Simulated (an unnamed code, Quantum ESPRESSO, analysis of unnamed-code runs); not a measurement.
# How AlN (P6_3mc) screens a charge (Quantum ESPRESSO)

Aim: the relaxed cell of AlN (P6_3mc) and its electronic and static dielectric tensors, which screen a charged defect from its periodic copies.

Calculated with Quantum ESPRESSO 7.5; Quantum ESPRESSO plane-wave DFT, PBEsol, GBRV 1.5 PBEsol potentials.

## Step 1: The structure

Symmetry: P6_3mc, No. 186, hexagonal system. The conventional cell has a = 3.129 Å, b = 3.129 Å, c = 5.017 Å, α = 90.00°, β = 90.00°, γ = 120.00°. Al has 4 N at 1.90 to 1.91 Å nearest. N has 4 Al at 1.90 to 1.91 Å nearest. Farther neighbours and most contacts between anions are not listed.

## Step 2: Relaxing cell and atoms

Linear response needs a structure at rest, so cell and atoms are relaxed first, and a last SCF run takes the basis of the final cell.

Input file pw.in:

```
&CONTROL
  calculation = 'vc-relax'
  prefix = 'pwscf'
  outdir = './tmp'
  pseudo_dir = './pseudo'
  tprnfor = .true.
  tstress = .true.
  disk_io = 'low'
  nstep = 70
  forc_conv_thr = 0.00019
  etot_conv_thr = 0.0001
/
&SYSTEM
  ibrav = 0
  nat = 4
  ntyp = 2
  ecutwfc = 40
  ecutrho = 324
  nbnd = 12
  occupations = 'fixed'
/
&ELECTRONS
  conv_thr = 4d-09
  electron_maxstep = 100
  mixing_beta = 0.5
/
&IONS
  ion_dynamics = 'bfgs'
/
&CELL
  press_conv_thr = 0.3
/
ATOMIC_SPECIES
Al    26.9815 al_pbesol_v1.uspp.F.UPF
N     14.0070 n_pbesol_v1.2.uspp.F.UPF
CELL_PARAMETERS angstrom
   3.1285881000    0.0000000000    0.0000000000
  -1.5642941000    2.7094368000    0.0000000000
   0.0000000000    0.0000000000    5.0169550000
ATOMIC_POSITIONS crystal
Al     0.6666666700    0.3333333300    0.4992870000
Al     0.3333333300    0.6666666700    0.9992870000
N      0.6666666700    0.3333333300    0.8807130000
N      0.3333333300    0.6666666700    0.3807130000
K_POINTS automatic
10 10 5 0 0 0
```

On the command line:

```bash
OMP_NUM_THREADS=1 mpirun -n 4 pw.x -nk 4 -in pw.in > pw.out
```

What it wrote:

```text
[shortened: banners, details of potentials and solvers, and blank lines are left out]
     Message from routine setup:
     using ibrav=0 with symmetry is DISCOURAGED, use correct ibrav instead
     K-points division:     npool     =       4
     G-vector sticks info
     bravais-lattice index     =            0
     lattice parameter (alat)  =       5.9122  a.u.
     unit-cell volume          =     286.9883 (a.u.)^3
     number of atoms/cell      =            4
     number of atomic types    =            2
     number of electrons       =        16.00
     number of Kohn-Sham states=           12
     kinetic-energy cutoff     =      40.0000  Ry
     charge density cutoff     =     324.0000  Ry
     scf convergence threshold =      4.0E-09
     mixing beta               =       0.5000
     number of iterations used =            8  plain     mixing
     energy convergence thresh.=      1.0E-04
     force convergence thresh. =      1.9E-04
     press convergence thresh. =      3.0E-01
     Exchange-correlation= SLA  PW   PSX  PSC
                           (   1   4  10   8   0   0   0)
     nstep                     =           70
     crystal axes: (cart. coord. in units of alat)
               a(1) = (   1.000000   0.000000   0.000000 )
               a(2) = (  -0.500000   0.866025   0.000000 )
               a(3) = (   0.000000   0.000000   1.603584 )
     PseudoPot. # 1 for Al read from file:
     al_pbesol_v1.uspp.F.UPF
     Pseudo is Ultrasoft + core correction, Zval =  3.0
[...]
PseudoPot. # 2 for N  read from file:
     n_pbesol_v1.2.uspp.F.UPF
     Pseudo is Ultrasoft + core correction, Zval =  5.0
     atomic species   valence    mass     pseudopotential
     Al                3.00    26.98150     Al( 1.00)
     N                 5.00    14.00700     N ( 1.00)
     12 Sym. Ops. (no inversion) found ( 6 have fractional translation)
     site n.     atom                  positions (alat units)
         1        Al     tau(   1) = (   0.5000000   0.2886751   0.8006488  )
         2        Al     tau(   2) = (  -0.0000000   0.5773503   1.6024410  )
[...]
number of k points=    42
                       cart. coord. in units 2pi/alat
        k(    1) = (   0.0000000   0.0000000   0.0000000), wk =   0.0040000
        k(    2) = (   0.0000000   0.0000000   0.1247206), wk =   0.0080000
[...]
Dense  grid:    28159 G-vectors     FFT dimensions: (  36,  36,  60)
     Smooth grid:     9825 G-vectors     FFT dimensions: (  24,  24,  40)
     starting charge      15.9953, renormalised to      16.0000
     Self-consistent Calculation
     iteration #  1     ecut=    40.00 Ry     beta= 0.50
     total energy              =     -53.60061170 Ry
     estimated scf accuracy    <       1.13613721 Ry
     iteration #  2     ecut=    40.00 Ry     beta= 0.50
[...]
total energy              =     -53.94244420 Ry
     estimated scf accuracy    <       0.00000004 Ry
     iteration # 10     ecut=    40.00 Ry     beta= 0.50
[...]
k = 0.0000 0.0000 0.0000 (  1225 PWs)   bands (ev):
    -8.2580  -6.1090   0.8185   5.9851   5.9851   6.6490   6.6490   6.8453
    10.8052  13.2267  17.1833  17.7086
          k = 0.0000 0.0000 0.1247 (  1207 PWs)   bands (ev):
    -8.1064  -6.4025   1.3489   6.0036   6.0453   6.0453   6.5825   6.5825
    11.4876  13.3158  16.9395  17.6763
     [... the bands of further k-points are left out ...]
     highest occupied, lowest unoccupied level (ev):     6.8453   10.8052
!    total energy              =     -53.94244420 Ry
     estimated scf accuracy    <          2.5E-09 Ry
[...]
convergence has been achieved in  10 iterations
     Forces acting on atoms (cartesian axes, Ry/au):
     atom    1 type  1   force =     0.00000000   -0.00000000   -0.00007189
     atom    2 type  1   force =     0.00000000    0.00000000   -0.00007189
[...]
-0.00000000  -0.00019033  -0.00000000           -0.00      -28.00       -0.00
[...]
number of scf cycles    =   1
     number of bfgs steps    =   0
     enthalpy           new  =     -53.9424442016 Ry
     new trust radius        =       0.0165373940 bohr
[...]
new unit-cell volume =    282.87628 a.u.^3 (    41.91794 Ang^3 )
[...]
CELL_PARAMETERS (angstrom)
   3.113701863  -0.000000000  -0.000000000
  -1.556850982   2.696544941  -0.000000000
[...]
ATOMIC_POSITIONS (crystal)
Al               0.6666666700        0.3333333300        0.4992794176
Al               0.3333333300        0.6666666700        0.9992794176
[...]
Self-consistent Calculation
[...]
k = 0.0000 0.0000 0.0000 (  1225 PWs)   bands (ev):
[...]
k = 0.0000 0.0000 0.1254 (  1207 PWs)   bands (ev):
[...]
[... the bands of further k-points are left out ...]
     highest occupied, lowest unoccupied level (ev):     6.9986   11.0794
!    total energy              =     -53.94283963 Ry
[...]
convergence has been achieved in   4 iterations
     Forces acting on atoms (cartesian axes, Ry/au):
[...]
Total force =     0.000623     Total SCF correction =     0.000000
          total   stress  (Ry/bohr**3)                   (kbar)     P=        0.05
[...]
number of scf cycles    =   3
     number of bfgs steps    =   2
     enthalpy           old  =     -53.9428384566 Ry
     enthalpy           new  =     -53.9428396340 Ry
     CASE: enthalpy          _new < enthalpy          _old
     new trust radius        =       0.0007727616 bohr
[...]
new unit-cell volume =    282.92255 a.u.^3 (    41.92480 Ang^3 )
[...]
CELL_PARAMETERS (angstrom)
[...]
ATOMIC_POSITIONS (crystal)
[...]
Self-consistent Calculation
[...]
k = 0.0000 0.0000 0.0000 (  1225 PWs)   bands (ev):
[...]
k =-0.0000-0.0000 0.1254 (  1207 PWs)   bands (ev):
[...]
[... the bands of further k-points are left out ...]
     highest occupied, lowest unoccupied level (ev):     7.0052   11.0804
!    total energy              =     -53.94284095 Ry
[...]
convergence has been achieved in   4 iterations
     Forces acting on atoms (cartesian axes, Ry/au):
[...]
Total force =     0.000068     Total SCF correction =     0.000006
          total   stress  (Ry/bohr**3)                   (kbar)     P=       -0.05
[...]
bfgs converged in   5 scf cycles and   4 bfgs steps
[...]
End of BFGS Geometry Optimization
     Final enthalpy           =     -53.9428409458 Ry
[...]
new unit-cell volume =    282.90881 a.u.^3 (    41.92276 Ang^3 )
[...]
CELL_PARAMETERS (angstrom)
[...]
ATOMIC_POSITIONS (crystal)
[...]
Self-consistent Calculation
[...]
c_bands:  1 eigenvalues not converged
[...]
End of self-consistent calculation
          k = 0.0000 0.0000 0.0000 (  1213 PWs)   bands (ev):
    -8.1960  -5.9965   0.9077   6.1215   6.1215   6.7930   6.7930   7.0051
    11.0804  13.4878  17.4573  17.9484
          k =-0.0000-0.0000 0.1254 (  1189 PWs)   bands (ev):
    -8.0415  -6.2988   1.4492   6.1628   6.1825   6.1825   6.7257   6.7257
    11.7579  13.5793  17.2106  17.9137
     [... the bands of further k-points are left out ...]
     highest occupied, lowest unoccupied level (ev):     7.0051   11.0804
!    total energy              =     -53.94282881 Ry
[...]
The total energy is the sum of the following terms:
     one-electron contribution =      -2.18982018 Ry
     hartree contribution      =      11.26944307 Ry
     xc contribution           =     -19.57685242 Ry
     ewald contribution        =     -43.44559927 Ry
     convergence has been achieved in  12 iterations
     Forces acting on atoms (cartesian axes, Ry/au):
     atom    1 type  1   force =     0.00000000   -0.00000000   -0.00003371
     atom    2 type  1   force =     0.00000000    0.00000000   -0.00003371
[...]
Total force =     0.000067     Total SCF correction =     0.000000
          total   stress  (Ry/bohr**3)                   (kbar)     P=       -0.20
  -0.00000167  -0.00000000  -0.00000000           -0.25       -0.00       -0.00
  -0.00000000  -0.00000167  -0.00000000           -0.00       -0.25       -0.00
[...]
JOB DONE.
```

Elapsed: 9.5 s, on 4 MPI ranks of Intel Xeon 6975P-C (Granite Rapids), shared host; peak memory 0.3 GiB.

The volume goes from 42.53 to 41.92 Å³, a change of -1.4 %.

## Step 3: Response to a field and to displacements

After an SCF run on the relaxed cell, ph.x solves the response to a uniform field (electronic tensor, Born charges) and to each displacement at the zone centre; dynmat.x imposes the sum rule and adds the polar modes' share, which gives the static tensor.

Input file pw.in:

```
&CONTROL
  calculation = 'scf'
  prefix = 'pwscf'
  outdir = './tmp'
  pseudo_dir = './pseudo'
  tprnfor = .true.
  disk_io = 'low'
/
&SYSTEM
  ibrav = 0
  nat = 4
  ntyp = 2
  ecutwfc = 40
  ecutrho = 324
  nbnd = 12
  occupations = 'fixed'
/
&ELECTRONS
  conv_thr = 4d-09
  electron_maxstep = 100
  mixing_beta = 0.5
/
ATOMIC_SPECIES
Al    26.9815 al_pbesol_v1.uspp.F.UPF
N     14.0070 n_pbesol_v1.2.uspp.F.UPF
CELL_PARAMETERS angstrom
   3.1149889868   -0.0000000003    0.0000000000
  -1.5574945434    2.6976596228    0.0000000000
   0.0000000000    0.0000000000    4.9889162012
ATOMIC_POSITIONS crystal
Al     0.6666666700    0.3333333300    0.4991215299
Al     0.3333333300    0.6666666700    0.9991215299
N      0.6666666700    0.3333333300    0.8808784701
N      0.3333333300    0.6666666700    0.3808784701
K_POINTS automatic
8 8 6 0 0 0
```

Input file ph.in:

```
dielectric tensors
&INPUTPH
  prefix = 'pwscf'
  outdir = './tmp'
  tr2_ph = 1d-15
  epsil = .true.
  trans = .true.
  fildyn = 'dyn'
  alpha_mix(1) = 0.5
/
0.0 0.0 0.0
```

Input file dynmat.in:

```
&INPUT
  fildyn = 'dyn'
  asr = 'crystal'
  lperm = .true.
/
```

On the command line:

```bash
OMP_NUM_THREADS=1 mpirun -n 4 pw.x -nk 4 -in pw.in > pw.out
OMP_NUM_THREADS=1 mpirun -n 4 ph.x -nk 4 -in ph.in > ph.out
OMP_NUM_THREADS=1 dynmat.x -in dynmat.in > dynmat.out
```

What it wrote:

```text
[shortened: banners, details of potentials and solvers, and blank lines are left out]
[banner, memory and clock lines left out]
     ./tmp/pwscf.save/
     IMPORTANT: XC functional enforced from input :
     Exchange-correlation= PBESOL
                           (   1   4  10   8   0   0   0)
     Any further DFT definition will be discarded
     Please, verify this is what you really want
     G-vector sticks info
     Number and degeneracy of irreps per q-point
       N         xq(1)         xq(2)         xq(3)   N irreps
       1   0.000000000   0.000000000   0.000000000       8
        1   1   1   1   2   2   2   2
     Calculation of q =    0.0000000   0.0000000   0.0000000
     dielectric tensors
     bravais-lattice index     =            0
     lattice parameter (alat)  =       5.8865  a.u.
     unit-cell volume          =     282.9088 (a.u.)^3
     number of atoms/cell      =            4
     number of atomic types    =            2
     kinetic-energy cut-off    =      40.0000  Ry
     charge density cut-off    =     324.0000  Ry
     convergence threshold     =      1.0E-15
     beta                      =       0.5000
     number of iterations used =            4
     Exchange-correlation= PBESOL
                           (   1   4  10   8   0   0   0)
     crystal axes: (cart. coord. in units of alat)
               a(1) = (  1.0000 -0.0000  0.0000 )
               a(2) = ( -0.5000  0.8660  0.0000 )
               a(3) = (  0.0000  0.0000  1.6016 )
     Atoms inside the unit cell:
     site n.  atom      mass           positions (alat units)
        1  Al     26.9815   tau(    1) = (    0.50000    0.28868    0.79939  )
        2  Al     26.9815   tau(    2) = (   -0.00000    0.57735    1.60018  )
        3  N      14.0070   tau(    3) = (    0.50000    0.28868    1.41080  )
        4  N      14.0070   tau(    4) = (   -0.00000    0.57735    0.61001  )
     Computing dynamical matrix for
                    q = (   0.0000000   0.0000000   0.0000000 )
     13 Sym.Ops. (with q -> -q+G )
     G cutoff =  284.3780  (  27799 G-vectors)     FFT grid: ( 36, 36, 60)
     G cutoff =  140.4336  (   9655 G-vectors)  smooth grid: ( 24, 24, 40)
     number of k points=    40
                       cart. coord. in units 2pi/alat
        k(    1) = (   0.0000000   0.0000000   0.0000000), wk =   0.0052083
[... left out ...]
     PseudoPot. # 1 for Al read from file:
     al_pbesol_v1.uspp.F.UPF
     Pseudo is Ultrasoft + core correction, Zval =  3.0
[...]
PseudoPot. # 2 for N  read from file:
     n_pbesol_v1.2.uspp.F.UPF
     Pseudo is Ultrasoft + core correction, Zval =  5.0
     Mode symmetry, C_6v (6mm)  point group:
     Electric field:
     Dielectric constant
     Born effective charges as d Force / d E
     Atomic displacements:
     There are    8 irreducible representations
     Representation     1      1 modes -  To be done
     Representation     2      1 modes -  To be done
     Representation     3      1 modes -  To be done
     Representation     4      1 modes -  To be done
     Representation     5      2 modes -  To be done
     Representation     6      2 modes -  To be done
[... left out ...]
      Ex  (        2.52732       -0.00000        0.00000 )
      Ey  (       -0.00000        2.52732       -0.00000 )
      Ez  (        0.00000       -0.00000        2.68883 )
           atom    2  Al    Mean Z*:        2.58116
      Ex  (        2.52732       -0.00000        0.00000 )
      Ey  (       -0.00000        2.52732        0.00000 )
      Ez  (       -0.00000       -0.00000        2.68883 )
           atom    3  N     Mean Z*:       -2.57939
      Ex  (       -2.52618       -0.00000        0.00000 )
      Ey  (       -0.00000       -2.52618        0.00000 )
      Ez  (        0.00000        0.00000       -2.68580 )
           atom    4  N     Mean Z*:       -2.57939
      Ex  (       -2.52618       -0.00000        0.00000 )
      Ey  (       -0.00000       -2.52618        0.00000 )
      Ez  (       -0.00000       -0.00000       -2.68580 )
          Effective charges Sum: Mean:        0.00353
              0.00227       -0.00000        0.00000
[... left out ...]
          Effective charges (d Force / dE) in cartesian axis with asr applied:
           atom    1  Al    Mean Z*:        2.58027
      E*x (        2.52675        0.00000       -0.00000 )
      E*y (        0.00000        2.52675       -0.00000 )
      E*z (       -0.00000       -0.00000        2.68732 )
           atom    2  Al    Mean Z*:        2.58027
      E*x (        2.52675        0.00000       -0.00000 )
      E*y (        0.00000        2.52675       -0.00000 )
      E*z (       -0.00000        0.00000        2.68732 )
           atom    3  N     Mean Z*:       -2.58027
      E*x (       -2.52675       -0.00000        0.00000 )
      E*y (       -0.00000       -2.52675        0.00000 )
      E*z (        0.00000        0.00000       -2.68732 )
           atom    4  N     Mean Z*:       -2.58027
      E*x (       -2.52675       -0.00000       -0.00000 )
      E*y (       -0.00000       -2.52675        0.00000 )
      E*z (       -0.00000       -0.00000       -2.68732 )
     Representation #   1 mode #   1
     Self-consistent Calculation
[... left out ...]
     Self-consistent Calculation
[... left out ...]
     Self-consistent Calculation
[... left out ...]
          Dielectric constant in cartesian axis
          (       4.512086649       0.000000065       0.000000000 )
          (       0.000000065       4.512086577      -0.000000000 )
          (      -0.000000000      -0.000000000       4.732727790 )
[... left out ...]
     freq (    1) =      -0.227733 [THz] =      -7.596365 [cm-1]
     freq (    2) =      -0.227733 [THz] =      -7.596365 [cm-1]
     freq (    3) =       0.115227 [THz] =       3.843573 [cm-1]
     freq (    4) =       7.029463 [THz] =     234.477642 [cm-1]
     freq (    5) =       7.029463 [THz] =     234.477647 [cm-1]
     freq (    6) =      16.286427 [THz] =     543.256728 [cm-1]
     freq (    7) =      18.258814 [THz] =     609.048471 [cm-1]
     freq (    8) =      19.593342 [THz] =     653.563553 [cm-1]
     freq (    9) =      19.593343 [THz] =     653.563566 [cm-1]
     freq (   10) =      19.931613 [THz] =     664.847060 [cm-1]
     freq (   11) =      19.931614 [THz] =     664.847074 [cm-1]
     freq (   12) =      21.420736 [THz] =     714.518834 [cm-1]
[... left out ...]
     freq (   1-   2) =         -7.6  [cm-1]   --> E_1             I+R
     freq (   3-   3) =          3.8  [cm-1]   --> A_1             I+R
     freq (   4-   5) =        234.5  [cm-1]   --> E_2             R
     freq (   6-   6) =        543.3  [cm-1]   --> B_1
     freq (   7-   7) =        609.0  [cm-1]   --> A_1             I+R
     freq (   8-   9) =        653.6  [cm-1]   --> E_2             R
     freq (  10-  11) =        664.8  [cm-1]   --> E_1             I+R
     freq (  12-  12) =        714.5  [cm-1]   --> B_1
```

Elapsed: 41 s, on 4 MPI ranks; peak memory 0.38 GiB; 2.7 min of CPU time.

dynmat.x ends with

```
# mode   [cm-1]    [THz]      IR
    1     -0.00   -0.0000    0.0000
    2      0.00    0.0000    0.0000
    3      0.00    0.0000    0.0000
    4    234.48    7.0295    0.0000
    5    234.48    7.0295    0.0000
    6    543.26   16.2864    0.0000
    7    609.08   18.2598   36.1399
    8    653.56   19.5933    0.0000
    9    653.56   19.5933    0.0000
   10    664.88   19.9327   31.9502
   11    664.88   19.9327   31.9502
   12    714.52   21.4207    0.0000

Electronic dielectric permittivity tensor (relative, adimensional)
         4.512087    0.000000   -0.000000
         0.000000    4.512087   -0.000000
         0.000000   -0.000000    4.732728

 ... with zone-center polar mode contributions
         8.189040    0.000000   -0.000000
         0.000000    8.189040    0.000000
        -0.000000    0.000000    9.688846
```

Electronic dielectric tensor:

```
4.51 0.00 0.00
0.00 4.51 0.00
0.00 0.00 4.73
```

Static dielectric tensor:

```
8.19 0.00 0.00
0.00 8.19 0.00
0.00 0.00 9.69
```

Optical modes at the zone centre without the long-range field (cm⁻¹): 234, 234, 543, 609, 654, 654, 665, 665, 715.

## Step 4: What came out

```
electronic dielectric constant, mean              : 4.59
static dielectric constant, mean                  : 8.69
lowest optical mode                               : 234 cm⁻¹
highest optical mode without the long-range field : 715 cm⁻¹
```

What this shows: The electrons alone screen by 4.59 on average and the ions raise this to 8.69, so the ions give 47 % of the static constant. The static tensor is anisotropic, from 8.19 to 9.69. All optical modes are real, so the cell is stable against zone-centre distortions; other wavevectors weren't tested. A semilocal functional tends to give too large an electronic constant, the mesh wasn't converged for it, and all is harmonic and at 0 K.

[Logs are printed without paths, hosts, clocks, repeated set-up lines and the standing remarks that a program may print on its own settings, such as how far it seeks lower states.]

[Hosts, paths, dates, database ids (printed as entryN), source tags and the programs' standing remarks are cut or masked in the printed files.]
